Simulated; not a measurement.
# Charge state −1 of K_Li in LiF (Fm-3m)

How does the lattice of LiF (Fm-3m) respond to K_Li at charge −1, and which states lie at the filling edge? The model is a cell of 54 host atoms with 1 Li taken out and 1 K put in.

Calculated with an electronic-structure code; plane-wave PAW DFT, PBEsol; relaxation and single points of a defect supercell at fixed charge in a uniform background.

## (1) Set-up

The cell holds 54 atoms: 26 Li, 27 F and 1 K. Its edges and angles: a = 8.499 Å, b = 8.499 Å, c = 8.499 Å, α = 60.0°, β = 60.0°, γ = 60.0°. It derives from LiF (space group Fm-3m). Nearest the centre at fractional (0.667, 0.667, 0.333): K51 at 0.00 Å, F28 at 2.00 Å, F34 at 2.00 Å, F32 at 2.00 Å, F44 at 2.00 Å, F46 at 2.00 Å, F50 at 2.00 Å, Li13 at 2.83 Å. The cell carries charge −1.

Coordinates:

```xyz
54
Lattice="0.0000 6.0099 6.0099 6.0099 0.0000 6.0099 6.0099 6.0099 0.0000" Properties=species:S:1:pos:R:3 pbc="T T T"
Li    0.0000    0.0000    0.0000
F     2.0033    2.0033    2.0033
Li    2.0033    2.0033    0.0000
F     4.0066    4.0066    2.0033
Li    4.0066    4.0066    0.0000
F     6.0099    6.0099    2.0033
Li    2.0033    0.0000    2.0033
F     4.0066    2.0033    4.0066
Li    4.0066    2.0033    2.0033
F     6.0099    4.0066    4.0066
Li    6.0099    4.0066    2.0033
F     8.0132    6.0099    4.0066
Li    4.0066    0.0000    4.0066
F     6.0099    2.0033    6.0099
Li    6.0099    2.0033    4.0066
F     8.0132    4.0066    6.0099
Li    8.0132    4.0066    4.0066
F    10.0165    6.0099    6.0099
Li    0.0000    2.0033    2.0033
F     2.0033    4.0066    4.0066
Li    2.0033    4.0066    2.0033
F     4.0066    6.0099    4.0066
Li    4.0066    6.0099    2.0033
F     6.0099    8.0132    4.0066
Li    2.0033    2.0033    4.0066
F     4.0066    4.0066    6.0099
Li    4.0066    4.0066    4.0066
F     6.0099    6.0099    6.0099
Li    6.0099    6.0099    4.0066
F     8.0132    8.0132    6.0099
Li    4.0066    2.0033    6.0099
F     6.0099    4.0066    8.0132
Li    6.0099    4.0066    6.0099
F     8.0132    6.0099    8.0132
Li    8.0132    6.0099    6.0099
F    10.0165    8.0132    8.0132
Li    0.0000    4.0066    4.0066
F     2.0033    6.0099    6.0099
Li    2.0033    6.0099    4.0066
F     4.0066    8.0132    6.0099
Li    4.0066    8.0132    4.0066
F     6.0099   10.0165    6.0099
Li    2.0033    4.0066    6.0099
F     4.0066    6.0099    8.0132
Li    4.0066    6.0099    6.0099
F     6.0099    8.0132    8.0132
Li    6.0099    8.0132    6.0099
F     8.0132   10.0165    8.0132
Li    4.0066    4.0066    8.0132
F     6.0099    6.0099   10.0165
K     6.0099    6.0099    8.0132
F     8.0132    8.0132   10.0165
Li    8.0132    8.0132    8.0132
F    10.0165   10.0165   10.0165
```

Screening for the image-charge correction: ε∞ = 2.09, ε0 = 9.46, from a response run on this crystal (DFPT, PBEsol) at that run's own cell.

The cell's shortest repeat is 8.5 Å.

Spin is on, and the cell's moment is fixed at 1 μB.

## (2) Geometry, PBEsol

Random displacements of about 0.05 Å break the site symmetry at the start, so that the relaxation can reach a distorted minimum if there is one. Forces are taken at one point at (¼, ¼, ¼). The cell holds 1 electron more than the neutral one, with a uniform background that keeps it neutral on the whole. The electron count is odd, so at least one spin is unpaired; this run locks the moment at 1 μB.

File qm1_M1.relax/input.yaml:

```yaml
crystal:
  lattice:
    - [0.0, 2.00329385, 2.00329385]
    - [2.00329385, 0.0, 2.00329385]
    - [2.00329385, 2.00329385, 0.0]
  atoms:
    - { symbol: Li, position: [0.0, 0.0, 0.0] }
    - { symbol: F, position: [0.5, 0.5, 0.5] }
  supercell: [3, 3, 3]
  defects: [{ substitution: { at: 50, symbol: K } }]
total_charge: -1
basis:
  ecutwfc: 420
  xc_grid: 2
hamiltonian:
  xc: pbesol
  pseudopotentials: { kind: paw, paw: { folder: soft_1 }, xc_functional: pbe }
kpoints:
  mp_grid: { grid: [1, 1, 1], shift: [0.25, 0.25, 0.25] }
magnetization:
  spin_polarized: true
  initial_magnetization: 1
  spin_locking: { lock_magnetization: hard }
scf:
  occupations: { method: fixed }
  max_iter: 60
output:
  forces: true
  charged_corrections: { epsilon: 2.09, static_epsilon: 9.46 }
relax:
  f_tol: 0.02
  max_steps: 80
  random_displacement: { amplitude: 0.05, seed: 444 }
checkpoint:
  write: "../qm1_M1.relax.run"
  compress: false
  write_wavefunctions: true
  write_every: 100000
```

Run with:

```bash
dft run input.yaml --threads 4 --pin off --max-ram 7536MiB --backend cpu --events-out ev --progress --plain --runs-dir out
```

Numbers of over 12 decimals in the logs are rounded to 6 here.

The log of the run:

```text
[... repeated set-up lines and file paths are left out, and long positions are rounded to six places ...]
Engine: dft, aarch64-unknown-linux-gnu
Pseudopotentials: kind: paw
Pseudopotential: Li, paw, valence charge 3, recommended cutoff 420 eV (normal), soft_1/Li.paw
Pseudopotential: F, paw, valence charge 7, recommended cutoff 420 eV (normal), soft_1/F.paw
Pseudopotential: K, paw, valence charge 9, recommended cutoff 420 eV (normal), soft_1/K.paw
Functional definition: PBEsol
  exchange = pbesol_x
  correlation = pbesol_c
Crystal: 54 atoms, lattice volume = 434.138 Å³
Basis set: ecut = 420 eV, 8441 PW (Γ), exchange–correlation on 120×120×120 points (8 copies of the dense FFT grid, shifted against one another)
Bands: 193, of which v1, the nominal top of the filled ones, is band 139 counted from 1 (138 counted from 0)
Symmetry: 1 space group operations
k-points: 1
Non-local potential: Li, projectors of the file, l = 0: 3, l = 1: 2, l = 2: 1
Non-local potential: F, projectors of the file, l = 0: 2, l = 1: 2, l = 2: 1
Non-local potential: K, projectors of the file, l = 0: 3, l = 1: 2, l = 2: 2
PAW form: soft (Blöchl's): semilocal exchange-correlation on the pseudo side does not see the compensation charge
PAW frozen core: F, regenerated for the run's functional, and the local potential with it (the file was generated under x = pbe(κ = 0.804, μ = 0.219515), c = pbe(β = 0.066725))
PAW frozen core: K, regenerated for the run's functional, and the local potential with it (the file was generated under x = pbe(κ = 0.804, μ = 0.219515), c = pbe(β = 0.066725))
PAW one-centre angular grid: Li, 110 points (default); XC on 64 Gauss nodes
PAW one-centre angular grid: F, 110 points (default); XC on 64 Gauss nodes
PAW one-centre angular grid: K, 110 points (default); XC on 64 Gauss nodes
Initial density: superposition of atomic densities (chi_scale 0.1, normalization cell, long waves kept (reshape's long-wave potential 0.18 eV rms))
Starting moments: Σ|m| = 1 μB on 54 of 54 sites
Initial wavefunctions: pseudopotential atomic-orbital guess
Functional: x = pbesol(κ = 0.804, μ = 0.123457), c = pbesol(β = 0.046)
SCF iter   1: F=—  HF=-28477.520140 eV  |F-HF|=—  |Δ(HF+E_count)|=         —  Δρ=4.19e-2 (↑4.09e-2 ↓4.19e-2)  dr2=2.88e1  dr2_m=2.87e-2  M=1.000 μB ∫|m|=1.001 μB  β_m=0.30  ethr=3.10e-3  ⟨swp⟩=6.0  Hψ=1392  notcnv=0  defer=100
preconditioner: auto → Resta (q_TF=auto, 2.531 Å⁻¹)  ε∞=3.3  [insulator: Δε(μ)=0.168 eV  Ē_g=15.153 eV  n_scr=112 (ndim 8)  ℏωp=23.2 eV  f_vac=0.000  ε∞_Penn≈3.3]
spin=Collinear: Resta preconditioning applied to the charge; magnetization (m = ρ↑ − ρ↓) channel mixes plain (no charge-response kernel on spin).
SCF iter   2: F=—  HF=-28473.062147 eV  |F-HF|=—  |Δ(HF+E_count)|=    4.46e0  Δρ=2.46e-2 (↑2.25e-2 ↓2.46e-2)  dr2=9.81e0  dr2_m=1.11e-2  M=1.000 μB ∫|m|=1.004 μB  β_m=0.47  ethr=3.10e-3  ⟨swp⟩=2.5  Hψ=645  notcnv=0  defer=104
SCF iter   3: F=—  HF=-28471.950216 eV  |F-HF|=—  |Δ(HF+E_count)|=    1.11e0  Δρ=8.73e-3 (↑7.93e-3 ↓8.73e-3)  dr2=1.20e0  dr2_m=2.06e-3  M=1.000 μB ∫|m|=1.017 μB  β_m=0.60  ethr=3.10e-3  ⟨swp⟩=2.0  Hψ=644  notcnv=0  defer=101
SCF iter   4: F=—  HF=-28471.842032 eV  |F-HF|=—  |Δ(HF+E_count)|=   1.08e-1  Δρ=2.02e-3 (↑1.98e-3 ↓2.02e-3)  dr2=4.99e-2  dr2_m=3.18e-4  M=1.000 μB ∫|m|=1.031 μB  β_m=0.79  ethr=4.35e-4  ⟨swp⟩=2.5  Hψ=585  notcnv=0  defer=105
SCF iter   5: F=—  HF=-28471.850239 eV  |F-HF|=—  |Δ(HF+E_count)|=   8.21e-3  Δρ=4.53e-4 (↑4.42e-4 ↓4.53e-4)  dr2=2.31e-3  dr2_m=1.83e-5  M=1.000 μB ∫|m|=1.031 μB  β_m=0.82  ethr=1.80e-5  ⟨swp⟩=2.5  Hψ=579  notcnv=0  defer=105
SCF iter   6: F=—  HF=-28471.851226 eV  |F-HF|=—  |Δ(HF+E_count)|=   9.87e-4  Δρ=2.93e-4 (↑2.93e-4 ↓2.77e-4)  dr2=7.86e-4  dr2_m=3.41e-6  M=1.000 μB ∫|m|=1.031 μB  β_m=0.74  ethr=8.34e-7  ⟨swp⟩=2.5  Hψ=558  notcnv=0  defer=105
SCF iter   7: F=—  HF=-28471.851115 eV  |F-HF|=—  |Δ(HF+E_count)|=   1.10e-4  Δρ=4.16e-5 (↑4.16e-5 ↓3.99e-5)  dr2=2.39e-5  dr2_m=4.44e-7  M=1.000 μB ∫|m|=1.031 μB  β_m=0.79  ethr=2.84e-7  ⟨swp⟩=2.5  Hψ=489  notcnv=0  defer=105
SCF iter   8: F=—  HF=-28471.851121 eV  |F-HF|=—  |Δ(HF+E_count)|=   5.58e-6  Δρ=1.13e-5 (↑1.03e-5 ↓1.13e-5)  dr2=1.82e-6  dr2_m=3.10e-8  M=1.000 μB ∫|m|=1.031 μB  β_m=0.90  ethr=3.61e-9  ⟨swp⟩=3.5  Hψ=897  notcnv=0
SCF iter   9: F=-28471.851121 eV  HF=-28471.851122 eV  |F-HF|=3.60e-7  |Δ(HF+E_count)|=   5.50e-7  Δρ=6.91e-6 (↑6.90e-6 ↓6.91e-6)  dr2=4.70e-7  dr2_m=1.04e-9  M=1.000 μB ∫|m|=1.031 μB  ethr=6.59e-10  ⟨swp⟩=3.0  Hψ=713  notcnv=0
SCF 1 converged in 9 iterations: F = -28471.851121 eV  dr2 = 4.70e-7
  greatest PAW one-centre occupation: 1.000 electrons in one spin orbital (limit 2), on the Li atom at site 26 (counted from 0), in its partial waves of l = 0
relax step   1: F+E_penalty+E_count = -28471.85112121 eV  Δ(F+E_penalty+E_count) = +0.000e0 eV  max|allowed force component| = 6.592e0 eV/Å  Δτ_max = 0.0000 Å  (9 SCF iters, dr2 threshold 1.00e-5 eV, accepted)
[... the SCF cycles and remarks between the steps are left out from here to the last step ...]
relax step   2: F+E_penalty+E_count = -28475.44399301 eV  Δ(F+E_penalty+E_count) = -3.593e0 eV  max|allowed force component| = 2.196e0 eV/Å  Δτ_max = 0.1814 Å  (6 SCF iters, dr2 threshold 1.00e-4 eV, accepted)
relax step   3: F+E_penalty+E_count = -28476.15699399 eV  Δ(F+E_penalty+E_count) = -7.130e-1 eV  max|allowed force component| = 2.210e-1 eV/Å  Δτ_max = 0.1440 Å  (6 SCF iters, dr2 threshold 1.00e-4 eV, accepted)
relax step   4: F+E_penalty+E_count = -28476.22279913 eV  Δ(F+E_penalty+E_count) = -6.581e-2 eV  max|allowed force component| = 4.613e-2 eV/Å  Δτ_max = 0.0471 Å  (7 SCF iters, dr2 threshold 3.05e-6 eV, accepted)
SCF iter   1: F=—  HF=-28476.223062 eV  |F-HF|=—  |Δ(HF+E_count)|=         —  Δρ=4.00e-4 (↑3.77e-4 ↓4.00e-4)  dr2=4.72e-4  dr2_m=1.04e-5  M=1.000 μB ∫|m|=1.030 μB  β_m=0.30  ethr=6.44e-6  ⟨swp⟩=5.0  Hψ=701  notcnv=0  defer=105
SCF iter   2: F=—  HF=-28476.223152 eV  |F-HF|=—  |Δ(HF+E_count)|=   9.00e-5  Δρ=2.81e-4 (↑2.65e-4 ↓2.81e-4)  dr2=2.34e-4  dr2_m=5.63e-6  M=1.000 μB ∫|m|=1.030 μB  β_m=0.63  ethr=1.71e-7  ⟨swp⟩=1.0  Hψ=402  notcnv=0  defer=105
SCF iter   3: F=—  HF=-28476.223258 eV  |F-HF|=—  |Δ(HF+E_count)|=   1.06e-4  Δρ=3.80e-5 (↑3.80e-5 ↓3.60e-5)  dr2=1.50e-5  dr2_m=1.50e-7  M=1.000 μB ∫|m|=1.030 μB  β_m=0.61  ethr=8.46e-8  ⟨swp⟩=2.0  Hψ=460  notcnv=0  defer=92
SCF iter   4: F=—  HF=-28476.223864 eV  |F-HF|=—  |Δ(HF+E_count)|=   6.06e-4  Δρ=1.28e-5 (↑1.24e-5 ↓1.28e-5)  dr2=1.28e-6  dr2_m=2.22e-8  M=1.000 μB ∫|m|=1.030 μB  β_m=0.80  ethr=5.40e-9  ⟨swp⟩=2.0  Hψ=517  notcnv=0  defer=92
iter 5 did not close the SCF: its close was put off for a magnetic moment that had not settled (scf_convergence_deferred on its scf_iter line)
SCF iter   5: F=-28476.223864 eV  HF=-28476.223864 eV  |F-HF|=1.07e-8  |Δ(HF+E_count)|=   2.95e-7  Δρ=2.33e-6 (↑2.33e-6 ↓2.31e-6)  dr2=7.14e-8  dr2_m=5.40e-10  M=1.000 μB ∫|m|=1.030 μB  β_m=0.84  ethr=3.61e-11  ⟨swp⟩=2.0  Hψ=1143  notcnv=0
SCF iter   6: F=-28476.223864 eV  HF=-28476.223864 eV  |F-HF|=1.18e-8  |Δ(HF+E_count)|=   1.19e-8  Δρ=1.31e-6 (↑1.30e-6 ↓1.31e-6)  dr2=1.80e-8  dr2_m=4.26e-11  M=1.000 μB ∫|m|=1.030 μB  ethr=2.58e-11  ⟨swp⟩=1.0  Hψ=913  notcnv=0
SCF 5 converged in 6 iterations: F = -28476.223864 eV  dr2 = 1.80e-8
relax step   5: F+E_penalty+E_count = -28476.22386445 eV  Δ(F+E_penalty+E_count) = -1.065e-3 eV  max|allowed force component| = 7.714e-3 eV/Å  Δτ_max = 0.0120 Å  (6 SCF iters, accepted)
NSCF: frozen V_eff on 1 k-points
the band table was solved once a step of the walk had ended and its energy, with any forces and stress, was formed, with the checks that follow a solve (1838 applications of the Hamiltonian). They found nothing against the state; [...]
SCF converged after 6 iterations
Stability checked in part: among states of this total moment the steps that led to this state did not find it unstable. No probe was made; neither looks for a lower state of another moment (fixed_total_moment; see scf.lower_state_search)
Magnetization: 1.0000 μB (139.0000 up, 138.0000 down)
Absolute magnetization: 1.0338 μB (∫|ρ↑−ρ↓|, with the PAW one-centre terms)
Spin contamination: 0.0005 ħ² per cell (⟨S²⟩ above its minimum at these occupations)
Per-site moments (μB) at R_I (Å): [(0.00288483, 0.735816), (0.0024539, 0.806307), (0.0061311, 0.823436), [... 51 left out ...]
Free energy (F): -28476.223864 eV
Harris-Foulkes:  -28476.223864 eV  (|F-HF|=1.18e-8)
Internal energy: -28476.223864 eV  (E = F + TS)
E sigma→0 (E₀):  -28476.223864 eV
Fermi energy:    10.586687 (↑ 10.586687, ↓ 1.547506) eV
--- Per-component energies (eV) ---
  E_band       = -3030.880780
  E_kinetic    = 6098.253009
  E_local      = -17600.328487  (includes V_loc(G=0)·N_el)
  E_nonlocal   = 1877.120730
  E_hartree    = 6095.540844
  E_xc         = -2457.590511
  E_vxc        = -3167.062645  (∫ρ·V_xc dr)
  E_paw        = -6707.126948  (= ΣΔE_a)
  E_vpaw       = -2429.979817  (= ΣTr[D̂ρ^β])
  E_aug_tail   = 0.026276  (compensation charges beyond the density's cutoff)
  E_ewald      = -15783.372614
  E_core_change = 1.253837  (= ΣΔE_core)
  E_smearing   = -0.000000  (= −TS)
  E_closure    = 0.000000  (closes the sum)
  E_deformation_potential = -16.322664  (in the stress; not in F)
  Σ components = -28476.223864   (vs F -28476.223864, Δ=0.00e0)
--- Forces (eV/Å), atoms counted from 1 ---
  atom   1  Li    -0.00026467    -0.00005054     0.00007275
  atom   2  F     -0.00026488    -0.00062457    -0.00249208
  [... 25 atoms left out ...]
  atom  28  F     -0.00654233    -0.00759066    -0.00045105
  [... 3 atoms left out ...]
  atom  32  F     -0.00284669    -0.00040337    -0.00726979
  [... 1 atom left out ...]
  atom  34  F      0.00047650     0.00270110     0.00695154
  atom  35  Li     0.00207972     0.00044373    -0.00184929
  [... 8 atoms left out ...]
  atom  44  F     -0.00071211    -0.00287113    -0.00664981
  [... 1 atom left out ...]
  atom  46  F      0.00266776     0.00072816     0.00771398
  atom  47  Li     0.00041424     0.00237402    -0.00231252
  [... 2 atoms left out ...]
  atom  50  F      0.00686356     0.00721710     0.00010418
  atom  51  K     -0.00014664    -0.00024063     0.00030074
  [... 1 atom left out ...]
  atom  53  Li    -0.00158871    -0.00185631    -0.00080612
  [... 1 atom left out ...]
  max |Σ_I F_I| component: 1.35e-5 eV/Å
--- Charged-cell corrections in eV (Makov–Payne, q = -1.000 e, ε = 9.460) ---
  F (periodic)     = -28476.223864  (uncorrected; the corrections below are reported, never added to it)
  E_corr1          = +0.290309  (monopole, q²α_M/2εL)
  F Makov-Payne    = -28475.933555  (F + E_corr1; no measured alignment; for a localised charge, not one spread in a band: unchecked)
  no potential alignment in this run, which stands beside a crystal: run the host's input off dft write-host-input, and read the two finished runs by dft place-levels (neither reads a slab, a wire or a sheet, whose cell leaves a vacuum)
--- Band table (eV) ---
  k-point 0 ↑: bands = ["-38.8168", "-38.7952", "-38.7848", "-38.7844", [... 185 left out ...] "18.6702", "18.7820", "18.7838", "19.1556"]
  k-point 0 ↓: bands = ["-38.7972", "-38.7760", "-38.7654", "-38.7651", [... 185 left out ...] "18.8010", "18.9041", "18.9054", "19.2958"]
--- Relaxed structure (5 steps of the walk, 5 accepted, 0 SCFs on fresh bases) ---
  F+E_penalty+E_count = -28476.22386445 eV   max|allowed force component| = 7.714e-3 eV/Å
  atoms:
    - { symbol: Li, position: [0.005067, 0.004070, -0.005222] }
    - { symbol: F, position: [0.167321, 0.166290, 0.165873] }
    [... 25 atoms left out ...]
    - { symbol: F, position: [0.478003, 0.476916, 0.521747] }
    [... 3 atoms left out ...]
    - { symbol: F, position: [0.478134, 0.855386, 0.143005] }
    [... 1 atom left out ...]
    - { symbol: F, position: [0.478250, 0.855502, 0.522024] }
    - { symbol: Li, position: [0.325850, 0.666287, 0.674012] }
    [... 8 atoms left out ...]
    - { symbol: F, position: [0.856383, 0.477096, 0.143026] }
    [... 1 atom left out ...]
    - { symbol: F, position: [0.856493, 0.477206, 0.522048] }
    - { symbol: Li, position: [0.667320, 0.324839, 0.673986] }
    [... 2 atoms left out ...]
    - { symbol: F, position: [0.856658, 0.855669, 0.143282] }
    - { symbol: K, position: [0.667318, 0.666301, 0.332527] }
    [... 1 atom left out ...]
    - { symbol: Li, position: [0.667327, 0.666297, 0.673966] }
    [... 1 atom left out ...]
```

It took 41 s on 4 threads of Arm Neoverse V1, shared host; peak memory 1.2 GiB; 2.6 min of CPU time.

Step by step:

```csv
step,energy less that of the first step (eV),largest force component (eV/Å)
1,0.0000,6.5916
2,-3.5929,2.1955
3,-4.3059,0.2210
4,-4.3717,0.0461
5,-4.3727,0.0077
```

The atoms that moved most (Å, from the sites as typed, ahead of the random displacement, the mean shift of all atoms taken out):

```
atom      dx      dy      dz  length
 F34   0.273   0.003   0.001   0.273
 F50   0.001   0.001   0.273   0.273
 F46   0.003   0.273   0.000   0.273
 F28  -0.001  -0.001  -0.273   0.273
 F32  -0.003  -0.273  -0.001   0.273
 F44  -0.273  -0.003  -0.001   0.273
 Li9  -0.049   0.049   0.000   0.069
Li21   0.049  -0.049   0.000   0.069
```

The largest force component ends at 0.0077 eV/Å, within the tolerance of 0.02 eV/Å. The energy fell by 4.37 eV, counted from the randomly displaced start.

Neighbours of K51 at the end:

```
atom  distance (Å)
 F46         2.276
 F34         2.276
 F28         2.276
 F32         2.276
 F44         2.276
 F50         2.276
Li53         2.902
Li49         2.902
Li39         2.902
Li47         2.902
Li45         2.902
Li15         2.902
Li37         2.902
Li33         2.902
Li35         2.902
Li13         2.902
```

[end of part 1 of 2]

[Logs are printed without paths, hosts, clocks, repeated set-up lines and the standing remarks that a program may print on its own settings, such as how far it seeks lower states.]

[Hosts, paths, dates, database ids (printed as entryN), source tags and the programs' standing remarks are cut or masked in the printed files.]

[A defect's name tells the site on which it was built; relaxed atoms can leave that site.]

[For some hosts the program warned that the k-mesh of the response run may be too coarse for force constants and the static dielectric constant; such warnings are not shown here.]
